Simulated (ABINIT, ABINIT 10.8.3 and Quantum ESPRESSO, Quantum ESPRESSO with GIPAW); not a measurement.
# What the valence ZORA terms do to the shieldings of BaS in space group Fm-3m

Wanted: shieldings of BaS in space group Fm-3m from two unrelated programs, to see how far they agree and what the ZORA terms of the valence add.

Calculated with ABINIT 10.8.3 and Quantum ESPRESSO with GIPAW; DFT, plane-wave PAW; levels as the steps name them.

## (1) Set-up

The structure is cubic, space group Fm-3m (No. 225). Conventional cell: a = 6.388 Å, b = 6.388 Å, c = 6.388 Å, α = 90.00°, β = 90.00°, γ = 90.00°. Nearest to Ba lie 6 S at 3.19 Å. S has 6 Ba at 3.19 Å nearest. Farther neighbours and most contacts between anions are not listed.

## (2) GIPAW: ground state

GIPAW goes first: it uses the crystal's symmetry and gives all sites in one run, so it is the cheaper road.

A patched development version of Quantum ESPRESSO; PAW files made with ld1.x from the pslibrary 1.0.0 recipes.

The input, scf.in:

```
&control
  calculation = 'scf'
  prefix = 'x'
  outdir = './tmp/'
  pseudo_dir = './'
/
&system
  ibrav = 0
  nat = 2
  ntyp = 2
  ecutwfc = 55
  ecutrho = 330
  nbnd = 10
/
&electrons
  conv_thr = 1.0d-10
  mixing_beta = 0.7
  electron_maxstep = 100
/
ATOMIC_SPECIES
  Ba 137.327 Ba.pbe-spn-kjpaw_psl.1.0.0-gipaw.UPF
  S 32.060 S.pbe-n-kjpaw_psl.1.0.0-gipaw.UPF
CELL_PARAMETERS angstrom
  0.00000000 3.19375000 3.19375000
  3.19375000 0.00000000 3.19375000
  3.19375000 3.19375000 0.00000000
ATOMIC_POSITIONS crystal
  Ba 0.00000000 0.00000000 0.00000000
  S 0.50000000 0.50000000 0.50000000
K_POINTS automatic
  6 6 6 0 0 0
```

Launch:

```sh
mpirun -np 4 pw.x -nk 4 -in scf.in > scf.out
```

Numbers of over 12 decimals in the logs are rounded to 6 here.

Log:

```text
[...]
as large as its charge; the limit is 4.5
     Functions over the limit replaced by smooth ones with the moment of the charge, as mend_augmentation asks: 4
     This moves results (see INPUT_PW). Waves and levels in the save fit builds from 8.0dev_s219 on
     using ibrav=0 with symmetry is DISCOURAGED, use correct ibrav instead

     bravais-lattice index     =            0
     lattice parameter (alat)  =       8.5352  a.u.
     unit-cell volume          =     439.6725 (a.u.)^3
     number of atoms/cell      =            2
     number of atomic types    =            2
     number of electrons       =        16.00
     number of Kohn-Sham states=           10
     kinetic-energy cutoff     =      55.0000  Ry
     charge density cutoff     =     330.0000  Ry
     scf convergence threshold =      1.0E-10
     mixing beta               =       0.7000
     number of iterations used =            8  plain     mixing
     Exchange-correlation= SLA-PW-PBX-PBC
                           (   1   4   3   4   0   0   0)
[...]
Ba               10.00   137.32700     Ba( 1.00)
     S                 6.00    32.06000     S ( 1.00)

     48 Sym. Ops., with inversion, found
[...]
number of k points=    16
[...]
Dense  grid:    44399 G-vectors     FFT dimensions: (  50,  50,  50)

     Smooth grid:    24213 G-vectors     FFT dimensions: (  45,  45,  45)

     Initial potential from superposition of free atoms

     starting charge      15.9830, renormalised to      16.0000
     Starting wfcs are    9 atomic +    1 random wfcs

     Self-consistent Calculation

     iteration #  1     ecut=    55.00 Ry     beta= 0.70
     Davidson diagonalization with overlap
     ethr =  1.00E-02,  avg # of iterations =  6.3

     Threshold (ethr) on eigenvalues was too large:
     Diagonalizing with lowered threshold

     Davidson diagonalization with overlap
     ethr =  9.30E-04,  avg # of iterations =  2.1

     total energy              =    -502.71823867 Ry
     estimated scf accuracy    <       0.13963948 Ry

     iteration #  2     ecut=    55.00 Ry     beta= 0.70
     Davidson diagonalization with overlap
     ethr =  8.73E-04,  avg # of iterations =  3.8

     total energy              =    -502.75357936 Ry
     estimated scf accuracy    <       0.09457381 Ry

     iteration #  3     ecut=    55.00 Ry     beta= 0.70
[...]
total energy              =    -502.77369406 Ry
     estimated scf accuracy    <       0.00085160 Ry

[...]
total energy              =    -502.77416055 Ry
[...]
iteration # 10     ecut=    55.00 Ry     beta= 0.70
     Davidson diagonalization with overlap
     ethr =  1.73E-11,  avg # of iterations =  2.0

     total energy              =    -502.77416055 Ry
     estimated scf accuracy    <          1.1E-10 Ry

     iteration # 11     ecut=    55.00 Ry     beta= 0.70
     Davidson diagonalization with overlap
     ethr =  6.89E-13,  avg # of iterations =  3.6

     The highest empty levels of an scf can be off by 1 eV or more

     End of self-consistent calculation
     [one-electron energies left out]

     highest occupied, lowest unoccupied level (ev):     5.8636    8.0089

!    total energy              =    -502.77416055 Ry
     total all-electron energy =    -17069.968254 Ry
     estimated scf accuracy    <          1.5E-11 Ry

     The total energy is the sum of the following terms:
     one-electron contribution =      -3.01349371 Ry
     hartree contribution      =       9.27647358 Ry
     xc contribution           =     -25.46400611 Ry
     ewald contribution        =     -62.49130840 Ry
     one-center paw contrib.   =    -421.08182591 Ry

     convergence has been achieved in  11 iterations
[...]
JOB DONE.
```

It took 7.2 s on 4 MPI ranks of Arm Neoverse V2, shared host; peak memory 0.53 GiB; 28 s of CPU time.

## (3) GIPAW: response

The input, nmr.in:

```
&inputgipaw
  job = 'nmr'
  prefix = 'x'
  tmp_dir = './tmp/'
  restart_mode = 'from_scratch'
  verbosity = 'low'
  q_gipaw = 0.01
  spline_ps = .true.
  conv_threshold = 1.0d-11
  use_nmr_macroscopic_shape = .false.
  pawproj(1) = .true.
  pawproj(2) = .true.
/
```

Launch:

```sh
mpirun -np 4 gipaw.x -in nmr.in > nmr.out
```

Log:

```text
[banner, memory and clock lines left out]
[a note of our patched build left out]

     Parallelizing q-star over 1 images

     IMPORTANT: XC functional enforced from input :
     Exchange-correlation= PBE
                           (   1   4   3   4   0   0   0)
     Any further DFT definition will be discarded
     Please, verify this is what you really want

     In Ba.pbe-spn-kjpaw_psl.1.0.0-gipaw.UPF the largest augmentation function (projectors 4 and 5, L = 2) is 15.9 times
     as large as its charge; the limit is 4.5
     Functions over the limit replaced by smooth ones with the moment of the charge, as in the saved run: 4

[...]
projs nearly linearly dependent: l=0  n1,n2= 1, 2  s=  0.99046270
[...]
alpha_pv=     52.0804 eV

     spline_ps is .false., expect some extrapolation errors

     q-space interpolation up to    66.00 Rydberg

     GIPAW job: nmr
     NMR macroscopic correction: no
[...]
Computing the magnetic susceptibility     isolve=0    ethr=  0.1000E-10
     Starting from scratch
     k-point #    1 of    16      pool #  1    cpu time:       0.8
[...]
ATTENTION: ik=   2  ibnd= 10  eigenvalues differ too much!
        10.4608     10.1715
     ATTENTION: ik=   2  ibnd= 10  eigenvalues differ too much!
        10.4608     10.1834
     ATTENTION: ik=   2  ibnd= 10  eigenvalues differ too much!
        10.4608     10.1215
     ATTENTION: ik=   2  ibnd= 10  eigenvalues differ too much!
        10.4608     10.1834
     ATTENTION: ik=   2  ibnd= 10  eigenvalues differ too much!
        10.4608     10.1215
     ATTENTION: ik=   2  ibnd= 10  eigenvalues differ too much!
        10.4608     10.1215
     ATTENTION: ik=   2  ibnd= 10  eigenvalues differ too much!
        10.4608     10.1834
[...]
ATTENTION: ik=   3  ibnd= 10  eigenvalues differ too much!
        11.9122     11.2508
     ATTENTION: ik=   3  ibnd= 10  eigenvalues differ too much!
        11.9122     11.2709
     ATTENTION: ik=   3  ibnd= 10  eigenvalues differ too much!
        11.9122     11.1672
     ATTENTION: ik=   3  ibnd= 10  eigenvalues differ too much!
        11.9122     11.2709
     ATTENTION: ik=   3  ibnd= 10  eigenvalues differ too much!
        11.9122     11.1672
     ATTENTION: ik=   3  ibnd= 10  eigenvalues differ too much!
        11.9122     11.1672
     ATTENTION: ik=   3  ibnd= 10  eigenvalues differ too much!
        11.9122     11.2709
[...]
ATTENTION: ik=   9  ibnd= 10  eigenvalues differ too much!
        10.7275     10.4327
     ATTENTION: ik=   9  ibnd= 10  eigenvalues differ too much!
        10.7275     10.4356
     ATTENTION: ik=   9  ibnd= 10  eigenvalues differ too much!
        10.7275     10.4356
     ATTENTION: ik=   9  ibnd= 10  eigenvalues differ too much!
        10.7275     10.4056
     ATTENTION: ik=   9  ibnd= 10  eigenvalues differ too much!
        10.7275     10.4804
     ATTENTION: ik=   9  ibnd= 10  eigenvalues differ too much!
        10.7275     10.4804
     ATTENTION: ik=   9  ibnd= 10  eigenvalues differ too much!
        10.7275     10.4056
[...]
End of magnetic susceptibility calculation

     f-sum rule (1st term):
           -19.3302          0.0000          0.0000
             0.0000        -19.3302          0.0000
             0.0000          0.0000        -19.3302

     f-sum rule (2nd term):
             0.1915         -0.0000          0.0000
            -0.0000          0.1915          0.0000
             0.0000          0.0000          0.1915

     f-sum rule (should be   -19.1320):
           -19.1387          0.0000          0.0000
             0.0000        -19.1387          0.0000
             0.0000          0.0000        -19.1387

[... susceptibilities left out ...]
     Contributions to the NMR chemical shifts: -------------------------------

     Macroscopic shape contribution in ppm:                    0.00
             0.0000          0.0000          0.0000
             0.0000          0.0000          0.0000
             0.0000          0.0000          0.0000

     Core contribution in ppm:

     Atom  1  Ba  pos: (  0.000000  0.000000  0.000000)  core sigma:        6129.78
     Atom  2  S   pos: (  0.707107  0.707107  0.707107)  core sigma:         979.79

     Bare contribution in ppm:

     Atom  1  Ba  pos: (  0.000000  0.000000  0.000000)  bare sigma:          78.78
[...]
Atom  2  S   pos: (  0.707107  0.707107  0.707107)  bare sigma:          -7.23
[...]
Diamagnetic contribution in ppm:

     Atom  1  Ba  pos: (  0.000000  0.000000  0.000000)  dia sigma:         -38.71
[...]
Atom  2  S   pos: (  0.707107  0.707107  0.707107)  dia sigma:          -5.41
[...]
Paramagnetic contribution in ppm:

     Atom  1  Ba  pos: (  0.000000  0.000000  0.000000)  para sigma:       -4212.45
[...]
Atom  2  S   pos: (  0.707107  0.707107  0.707107)  para sigma:       -1012.45
[...]
Paramagnetic US occ-occ contribution in ppm:

     Atom  1  Ba  pos: (  0.000000  0.000000  0.000000)  para_oo sigma:          -6.34
[...]
Atom  2  S   pos: (  0.707107  0.707107  0.707107)  para_oo sigma:           2.67
[...]
Paramagnetic US L_R Q_R contribution in ppm:

     Atom  1  Ba  pos: (  0.000000  0.000000  0.000000)  para_lq sigma:        2484.93
[...]
Atom  2  S   pos: (  0.707107  0.707107  0.707107)  para_lq sigma:         133.74
[...]
Total NMR chemical shifts in ppm: ---------------------------------------
     (adopting the Simpson convention for anisotropy and asymmetry)-----------

     Atom  1  Ba  pos: (  0.000000  0.000000  0.000000)  Total sigma:        4435.98
[...]
Ba      1    anisotropy:      0.00    eta:    0.0000
[...]
Atom  2  S   pos: (  0.707107  0.707107  0.707107)  Total sigma:          91.11
[...]
S       2    anisotropy:     -0.00    eta:    0.0000
[...]
```

Wall time 54 s (4 MPI ranks); peak memory 0.33 GiB; 3.6 min of CPU time.

(Part 1 of 2 ends here.)

[Banner, clock, file and dataset-listing lines were taken out of the logs.]

[Logs are printed without paths, hosts, clocks, repeated set-up lines and the standing remarks that a program may print on its own settings, such as how far it seeks lower states.]

[Hosts, paths, dates, database ids (printed as entryN), source tags and the programs' standing remarks are cut or masked in the printed files.]

[This study's Quantum ESPRESSO runs used a patched development version (8.0dev).]
